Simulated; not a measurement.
**CuRhO2 (R-3m): the host for defect calculations**

Before any defect goes in: CuRhO2 (R-3m) at rest, and how it screens a charge.

Main program and level: unnamed code; plane-wave PAW DFT, PBEsol; relaxation of the host's cell and atoms; PAW set soft_1, in the first sound run; inputs show where later runs differ.

### 1. Set-up

It takes space group R-3m (No. 166, trigonal). Conventional cell: a = 3.086 Å, b = 3.086 Å, c = 17.065 Å, α = 90.00°, β = 90.00°, γ = 120.00°. Nearest to Cu lie 2 O at 1.83 Å. Rh has 6 O at 2.05 Å nearest. Nearest to O lie 1 Cu at 1.83 Å and 3 Rh at 2.05 Å. Farther neighbours and most contacts between anions are not listed.

### 2. Host cell relaxation

Cell and atoms are relaxed together, until forces and stress fall under their thresholds.

Contents of cell/input.yaml:

```yaml
crystal:
  lattice:
    - [1.5429545, 0.8908252, 5.6884466]
    - [-1.5429545, 0.8908252, 5.6884466]
    - [0.0, -1.7816504, 5.6884466]
  atoms:
    - { symbol: Cu, position: [1.0, 0.0, 0.0] }
    - { symbol: Rh, position: [0.5, 0.5, 0.5] }
    - { symbol: O, position: [0.892841, 0.892841, 0.892841] }
    - { symbol: O, position: [0.107159, 0.107159, 0.107159] }
basis:
  ecutwfc: 420
  xc_grid: 2
hamiltonian:
  xc: pbesol
  pseudopotentials: { kind: paw, paw: { folder: soft_1 }, xc_functional: pbe }
kpoints:
  mp_grid: { grid: [10, 10, 10] }
scf:
  occupations: { method: fixed }
  max_iter: 100
relax:
  f_tol: 0.005
  max_steps: 60
  cell: {}
output:
  forces: true
  stress: true
checkpoint:
  write: "../cell.run"
  compress: false
  write_wavefunctions: false
  write_every: 100000
```

The run is started by

```
$ dft run input.yaml --threads 8 --pin off --max-ram 15073MiB --backend cpu --events-out ev --progress --plain --runs-dir out
```

Numbers of over 12 decimals in the logs are rounded to 6 here.

Log:

```text
[... repeated set-up lines and file paths are left out, and long positions are rounded to six places ...]
basis.fft_grid_basis auto: the FFT boxes are laid along the combinations [[1, 0, -1], [0, 1, -1], [0, 0, 1]] of the cell's own vectors, 3.086, 3.086 and 5.961 Å long. The dense box has 24×24×40 points. [...]
Engine: dft, x86_64-unknown-linux-gnu
Pseudopotentials: kind: paw
Pseudopotential: Cu, paw, valence charge 19, recommended cutoff 420 eV (normal), soft_1/Cu.paw
Pseudopotential: Rh, paw, valence charge 17, recommended cutoff 420 eV (normal), soft_1/Rh.paw
Pseudopotential: O, paw, valence charge 6, recommended cutoff 420 eV (normal), soft_1/O.paw
Functional definition: PBEsol
  exchange = pbesol_x
  correlation = pbesol_c
Crystal: 4 atoms, lattice volume = 46.913 Å³
Basis set: ecut = 420 eV, 895 PW (Γ), FFT grids on a1−a3, a2−a3, a3, exchange–correlation on 48×48×80 points (8 copies of the dense FFT grid, shifted against one another)
Bands: 29, of which v1, the nominal top of the filled ones, is band 24 counted from 1 (23 counted from 0)
Symmetry: 12 space group operations
Space group: R-3m (ITA 166), of the structure as read, at distance tolerance 3.6e-5 Å
k-points: 116 of 1000
Non-local potential: Cu, projectors of the file, l = 0: 3, l = 1: 2, l = 2: 3, l = 3: 1
Non-local potential: Rh, projectors of the file, l = 0: 3, l = 1: 2, l = 2: 2, l = 3: 1
Non-local potential: O, projectors of the file, l = 0: 2, l = 1: 2, l = 2: 1
PAW form: soft (Blöchl's): semilocal exchange-correlation on the pseudo side does not see the compensation charge
PAW frozen core: Cu, regenerated for the run's functional, and the local potential with it (the file was generated under x = pbe(κ = 0.804, μ = 0.219515), c = pbe(β = 0.066725))
PAW frozen core: Rh, regenerated for the run's functional, and the local potential with it (the file was generated under x = pbe(κ = 0.804, μ = 0.219515), c = pbe(β = 0.066725))
PAW frozen core: O, regenerated for the run's functional, and the local potential with it (the file was generated under x = pbe(κ = 0.804, μ = 0.219515), c = pbe(β = 0.066725))
PAW one-centre angular grid: Cu, 590 points (default); XC on 64 Gauss nodes
PAW one-centre angular grid: Rh, 590 points (default); XC on 64 Gauss nodes
PAW one-centre angular grid: O, 110 points (default); XC on 64 Gauss nodes
Initial density: superposition of atomic densities (chi_scale 0.1, normalization cell, long waves kept (reshape's long-wave potential 0.49 eV rms))
Initial wavefunctions: pseudopotential atomic-orbital guess
Functional: x = pbesol(κ = 0.804, μ = 0.123457), c = pbesol(β = 0.046)
SCF iter   1: F=—  HF=-14048.657124 eV  |F-HF|=—  |Δ(HF+E_count)|=         —  Δρ=1.45e-1  dr2=1.48e1  ethr=3.10e-3  ⟨swp⟩=4.0  Hψ=10548  notcnv=0  defer=188
preconditioner: auto → none  [insulator: Δε(μ)=0.048 eV  Ē_g=10.478 eV  n_scr=16 (ndim 8)  ℏωp=30.7 eV  f_vac=0.005  ε∞_Penn≈9.6]
SCF iter   2: F=—  HF=-14074.816657 eV  |F-HF|=—  |Δ(HF+E_count)|=    2.62e1  Δρ=8.96e-1  dr2=4.23e2  ethr=3.10e-3  ⟨swp⟩=4.0  Hψ=8774  notcnv=0  defer=303  recentre
SCF iter   3: F=—  HF=-14047.683999 eV  |F-HF|=—  |Δ(HF+E_count)|=    2.71e1  Δρ=1.19e-1  dr2=5.63e0  ethr=3.10e-3  ⟨swp⟩=3.8  Hψ=9030  notcnv=0  defer=299
SCF iter   4: F=—  HF=-14047.004322 eV  |F-HF|=—  |Δ(HF+E_count)|=   6.80e-1  Δρ=7.52e-2  dr2=1.83e0  ethr=3.10e-3  ⟨swp⟩=2.0  Hψ=4622  notcnv=0  defer=308
SCF iter   5: F=—  HF=-14046.733215 eV  |F-HF|=—  |Δ(HF+E_count)|=   2.71e-1  Δρ=3.71e-2  dr2=2.03e-1  ethr=3.10e-3  ⟨swp⟩=2.0  Hψ=4595  notcnv=0  defer=293
SCF iter   6: F=—  HF=-14046.924583 eV  |F-HF|=—  |Δ(HF+E_count)|=   1.91e-1  Δρ=6.59e-2  dr2=1.74e0  ethr=4.23e-4  ⟨swp⟩=2.0  Hψ=6039  notcnv=0  defer=198  recentre
automatic band count: iteration 6 solves 28 bands in place of 29: the levels show a gap, and the empty bands left out lie too high to hold charge; the band table lists the bands solved (type scf.n_extra_bands for more)
SCF iter   7: F=—  HF=-14046.761899 eV  |F-HF|=—  |Δ(HF+E_count)|=   1.63e-1  Δρ=2.53e-2  dr2=2.58e-1  ethr=4.23e-4  ⟨swp⟩=4.0  Hψ=7538  notcnv=0  defer=342
automatic band count: iteration 7 solves 29 bands in place of 28: the levels no longer show a gap clear of their residuals, so the SCF keeps every band
SCF iter   8: F=—  HF=-14046.765853 eV  |F-HF|=—  |Δ(HF+E_count)|=   3.95e-3  Δρ=2.66e-2  dr2=2.95e-1  ethr=4.23e-4  ⟨swp⟩=1.0  Hψ=4292  notcnv=0  defer=118
SCF iter   9: F=—  HF=-14046.748159 eV  |F-HF|=—  |Δ(HF+E_count)|=   1.77e-2  Δρ=1.90e-2  dr2=1.53e-1  ethr=4.23e-4  ⟨swp⟩=1.1  Hψ=3256  notcnv=0  defer=210
SCF iter  10: F=—  HF=-14046.728309 eV  |F-HF|=—  |Δ(HF+E_count)|=   1.98e-2  Δρ=4.02e-3  dr2=6.43e-3  ethr=3.18e-4  ⟨swp⟩=2.0  Hψ=3567  notcnv=0  defer=342
SCF iter  11: F=—  HF=-14046.727479 eV  |F-HF|=—  |Δ(HF+E_count)|=   8.30e-4  Δρ=1.37e-3  dr2=6.82e-4  ethr=1.34e-5  ⟨swp⟩=1.6  Hψ=4383  notcnv=0  defer=344
SCF iter  12: F=—  HF=-14046.727399 eV  |F-HF|=—  |Δ(HF+E_count)|=   8.00e-5  Δρ=2.83e-4  dr2=2.56e-5  ethr=1.42e-6  ⟨swp⟩=2.0  Hψ=3897  notcnv=0  defer=209
SCF iter  13: F=—  HF=-14046.727366 eV  |F-HF|=—  |Δ(HF+E_count)|=   3.27e-5  Δρ=8.52e-5  dr2=2.86e-6  ethr=5.34e-8  ⟨swp⟩=2.0  Hψ=4728  notcnv=0  defer=118
SCF iter  14: F=-14046.727366 eV  HF=-14046.727366 eV  |F-HF|=2.09e-8  |Δ(HF+E_count)|=   5.95e-7  Δρ=9.16e-6  dr2=2.72e-8  ethr=2.08e-10  ⟨swp⟩=3.1  Hψ=12771  notcnv=0
SCF 1 converged in 14 iterations: F = -14046.727366 eV  dr2 = 2.72e-8
  greatest PAW one-centre occupation: 1.000 electrons in one spin orbital (limit 2), on the Cu atom at site 0 (counted from 0), in its partial waves of l = 0
relax step   1: F+E_penalty+E_count = -14046.72736577 eV  Δ(F+E_penalty+E_count) = +0.000e0 eV  max|allowed force component| = 1.988e-1 eV/Å  Δτ_max = 0.0000 Å  P = -3.833 GPa  Ω = 46.913 Å³  (14 SCF iters, dr2 threshold 1.00e-7 eV, accepted)
[... the SCF cycles and remarks between the steps are left out from here to the last step ...]
relax step   2: F+E_penalty+E_count = -14046.74039624 eV  Δ(F+E_penalty+E_count) = -1.303e-2 eV  max|allowed force component| = 3.137e-2 eV/Å  Δτ_max = 0.0054 Å  P = -0.918 GPa  Ω = 46.247 Å³  energy of the carried Pulay correction = +1.755e-3 eV  (7 SCF iters, dr2 threshold 4.00e-7 eV, accepted)
relax step   3: F+E_penalty+E_count = -14046.74163267 eV  Δ(F+E_penalty+E_count) = -1.236e-3 eV  max|allowed force component| = 1.937e-2 eV/Å  Δτ_max = 0.0029 Å  P = -0.010 GPa  Ω = 46.077 Å³  energy of the carried Pulay correction = +2.207e-3 eV  (6 SCF iters, dr2 threshold 4.00e-7 eV, accepted)
relax step   4: F+E_penalty+E_count = -14046.74165756 eV  Δ(F+E_penalty+E_count) = -2.489e-5 eV  max|allowed force component| = 9.670e-3 eV/Å  Δτ_max = 0.0003 Å  P = +0.003 GPa  Ω = 46.086 Å³  energy of the carried Pulay correction = +2.185e-3 eV  (5 SCF iters, dr2 threshold 1.67e-7 eV, accepted)
relax step   5: F+E_penalty+E_count = -14046.74165776 eV  Δ(F+E_penalty+E_count) = -1.988e-7 eV  max|allowed force component| = 6.956e-4 eV/Å  Δτ_max = 0.0002 Å  P = +0.004 GPa  Ω = 46.088 Å³  energy of the carried Pulay correction = +2.178e-3 eV  (5 SCF iters, dr2 threshold 1.80e-8 eV, accepted)
relax step   6: F+E_penalty+E_count = -14046.73961247 eV  Δ(F+E_penalty+E_count) = +2.045e-3 eV  max|allowed force component| = 1.919e-4 eV/Å  Δτ_max = 0.0000 Å  P = -0.062 GPa  Ω = 46.088 Å³  stress off target by 7.15e-2 GPa  SCF on the basis re-selected at this cell (its energy is not comparable with the rows above)  (7 SCF iters)
relax step   7: F+E_penalty+E_count = -14046.73965609 eV  Δ(F+E_penalty+E_count) = -4.362e-5 eV  max|allowed force component| = 1.735e-4 eV/Å  Δτ_max = 0.0001 Å  P = +0.001 GPa  Ω = 46.073 Å³  energy of the carried Pulay correction = +4.079e-5 eV  (5 SCF iters, dr2 threshold 1.28e-8 eV, accepted)
iter 1 solved again at ethr=1.06e-7 eV; its pass at ethr=3.10e-3 eV (dr2=5.11e-5 eV) is discarded
SCF iter   1: F=—  HF=-14046.739634 eV  |F-HF|=—  |Δ(HF+E_count)|=         —  Δρ=4.20e-6  dr2=2.69e-9  ethr=1.06e-7  ⟨swp⟩=3.0  Hψ=19690  notcnv=0  defer=343
eigensolver tolerance schedule: the retry pair's looser diagonalisation over-reported the residual by 18978.58 of it (diagonalisation noise at 1.87 of the residual, at the tolerance the schedule requests for it); [...]
SCF iter   2: F=—  HF=-14046.739618 eV  |F-HF|=—  |Δ(HF+E_count)|=   1.69e-5  Δρ=3.95e-6  dr2=5.17e-9  ethr=5.61e-12  ⟨swp⟩=3.0  Hψ=7847  notcnv=0  defer=285
SCF iter   3: F=—  HF=-14046.739618 eV  |F-HF|=—  |Δ(HF+E_count)|=  8.73e-10  Δρ=1.94e-6  dr2=7.34e-10  ethr=5.61e-12  ⟨swp⟩=2.0  Hψ=5030  notcnv=0  defer=285
SCF iter   4: F=—  HF=-14046.739618 eV  |F-HF|=—  |Δ(HF+E_count)|=  5.64e-11  Δρ=1.29e-6  dr2=3.69e-10  ethr=1.53e-12  ⟨swp⟩=2.0  Hψ=4078  notcnv=0  defer=285
SCF iter   5: F=—  HF=-14046.739618 eV  |F-HF|=—  |Δ(HF+E_count)|=  7.46e-11  Δρ=1.14e-6  dr2=5.93e-10  ethr=1.00e-12  ⟨swp⟩=2.3  Hψ=5047  notcnv=0  defer=285
SCF iter   6: F=—  HF=-14046.739618 eV  |F-HF|=—  |Δ(HF+E_count)|=  4.73e-11  Δρ=7.29e-7  dr2=1.70e-10  ethr=1.00e-12  ⟨swp⟩=1.0  Hψ=3250  notcnv=0  defer=285
SCF iter   7: F=-14046.739618 eV  HF=-14046.739618 eV  |F-HF|=2.18e-11  |Δ(HF+E_count)|=  1.82e-11  Δρ=2.51e-7  dr2=1.89e-11  ethr=1.00e-12  ⟨swp⟩=3.0  Hψ=11327  notcnv=0
SCF 8 converged in 7 iterations: F = -14046.739618 eV  dr2 = 1.89e-11
relax step   8: F+E_penalty+E_count = -14046.73961752 eV  Δ(F+E_penalty+E_count) = +3.857e-5 eV  max|allowed force component| = 1.653e-4 eV/Å  Δτ_max = 0.0000 Å  P = -0.000 GPa  Ω = 46.073 Å³  stress off target by 7.11e-4 GPa  SCF on the basis re-selected at this cell (its energy is not comparable with the rows above)  (7 SCF iters)
basis re-selected at this cell: Δ(F+E_penalty+E_count) = +3.857e-5 eV, ΔP = -0.001 GPa vs the last step (what re-selecting the basis moved, of the pressure what is left beyond the Pulay correction that the steps carried, after the strain that the cell walked [...]
SCF converged after 7 iterations
Free energy (F): -14046.739618 eV
Harris-Foulkes:  -14046.739618 eV  (|F-HF|=2.18e-11)
Internal energy: -14046.739618 eV  (E = F + TS)
E sigma→0 (E₀):  -14046.739618 eV
Fermi energy:    12.580838 eV
--- Per-component energies (eV) ---
  E_band       = -644.876918
  E_kinetic    = 1131.397306
  E_local      = -7789.199442  (includes V_loc(G=0)·N_el)
  E_nonlocal   = 1303.349075
  E_hartree    = 3172.883516
  E_xc         = -406.880600
  E_vxc        = -518.144488  (∫ρ·V_xc dr)
  E_paw        = -5634.291594  (= ΣΔE_a)
  E_vpaw       = -1118.048471  (= ΣTr[D̂ρ^β])
  E_aug_tail   = 0.002346  (compensation charges beyond the density's cutoff)
  E_ewald      = -5824.553203
  E_core_change = 0.552979  (= ΣΔE_core)
  E_smearing   = -0.000000  (= −TS)
  E_closure    = -0.000000  (closes the sum)
  Σ components = -14046.739618   (vs F -14046.739618, Δ=0.00e0)
--- Forces (eV/Å), atoms counted from 1 ---
  atom   1  Cu     0.00000000     0.00000000     0.00000000
  atom   2  Rh     0.00000000     0.00000000     0.00000000
  atom   3  O     -0.00000000     0.00000000    -0.00016535
  atom   4  O      0.00000000    -0.00000000     0.00016535
  max |Σ_I F_I| component: 1.12e-29 eV/Å
--- Stress (GPa, compression-positive) ---
       -0.000116      -0.000000      -0.000000
       -0.000000      -0.000116       0.000000
       -0.000000       0.000000      -0.000711
  P = ⅓ Tr σ = -0.0003 GPa (-0.003 kbar)
--- Relaxed structure (6 steps of the walk, 6 accepted, 2 SCFs on fresh bases) ---
  F+E_penalty+E_count = -14046.73961752 eV   max|allowed force component| = 1.653e-4 eV/Å   (the final SCF, on the basis selected at the relaxed cell)
  cell:  # Å, volume = 46.0731 Å³
    - [1.535858, 0.886728, 5.638386]
    - [-1.535858, 0.886728, 5.638386]
    - [0, -1.773456, 5.638386]
  atoms:
    - { symbol: Cu, position: [1.0, 0.0, 0.0] }
    - { symbol: Rh, position: [0.5, 0.5, 0.500000] }
    - { symbol: O, position: [0.892355, 0.892355, 0.892355] }
    - { symbol: O, position: [0.107645, 0.107645, 0.107645] }
```

The job ended after 4.1 s (8 threads of AMD EPYC 9B45 (Zen 5), shared host; peak memory 0.55 GiB).

Step by step:

```tsv
step	energy less that of the first step (eV)	largest force component (eV/Å)	pressure (GPa)	volume (Å³)
1	0.0000	0.1988	-3.83	46.91
2	-0.0130	0.0314	-0.92	46.25
3	-0.0143	0.0194	-0.01	46.08
4	-0.0143	0.0097	0.00	46.09
5	-0.0143	0.0007	0.00	46.09
6	-0.0122	0.0002	-0.06	46.09
7	-0.0123	0.0002	0.00	46.07
8*	-0.0123	0.0002	0.00	46.07
```

Relaxation steps marked * repeat the geometry before them on a plane-wave basis chosen anew for their cell, so energy and pressure can jump there. The log counts 2 steps on a newly chosen plane-wave basis, not all of them marked here; energy and pressure can jump at such steps.

Forces are held to the 12 operations that the run works with; a distortion that breaks them can't arise in this run.

```tsv
conventional cell, symmetrised	before	after	change
a (Å)	3.086	3.072	-0.5 %
b (Å)	3.086	3.072	-0.5 %
c (Å)	17.065	16.915	-0.9 %
volume (Å³/atom)	11.73	11.52	-1.8 %
```

The relaxed structure:

```xyz
4
Lattice="1.5359 0.8867 5.6384 -1.5359 0.8867 5.6384 0.0000 -1.7735 5.6384" Properties=species:S:1:pos:R:3 pbc="T T T"
Cu    1.5359    0.8867    5.6384
Rh    0.0000    0.0000    8.4576
O     0.0000    0.0000   15.0943
O     0.0000    0.0000    1.8208
```

This step gave:

| Property | Result |
| --- | --- |
| pressure | -3.14e-4 GPa |

The relaxation ends with a largest force component of 1.6e-4 eV/Å and a pressure of 0.00 GPa.

(Part 1 of 3 ends here.)

[Logs are printed without paths, hosts, clocks, repeated set-up lines and the standing remarks that a program may print on its own settings, such as how far it seeks lower states.]

[Hosts, paths, dates, database ids (printed as entryN), source tags and the programs' standing remarks are cut or masked in the printed files.]

[Runs of the host that timed out are not shown.]

[For some hosts the program warned that the k-mesh of the response run may be too coarse for force constants and the static dielectric constant; such warnings are not always shown.]
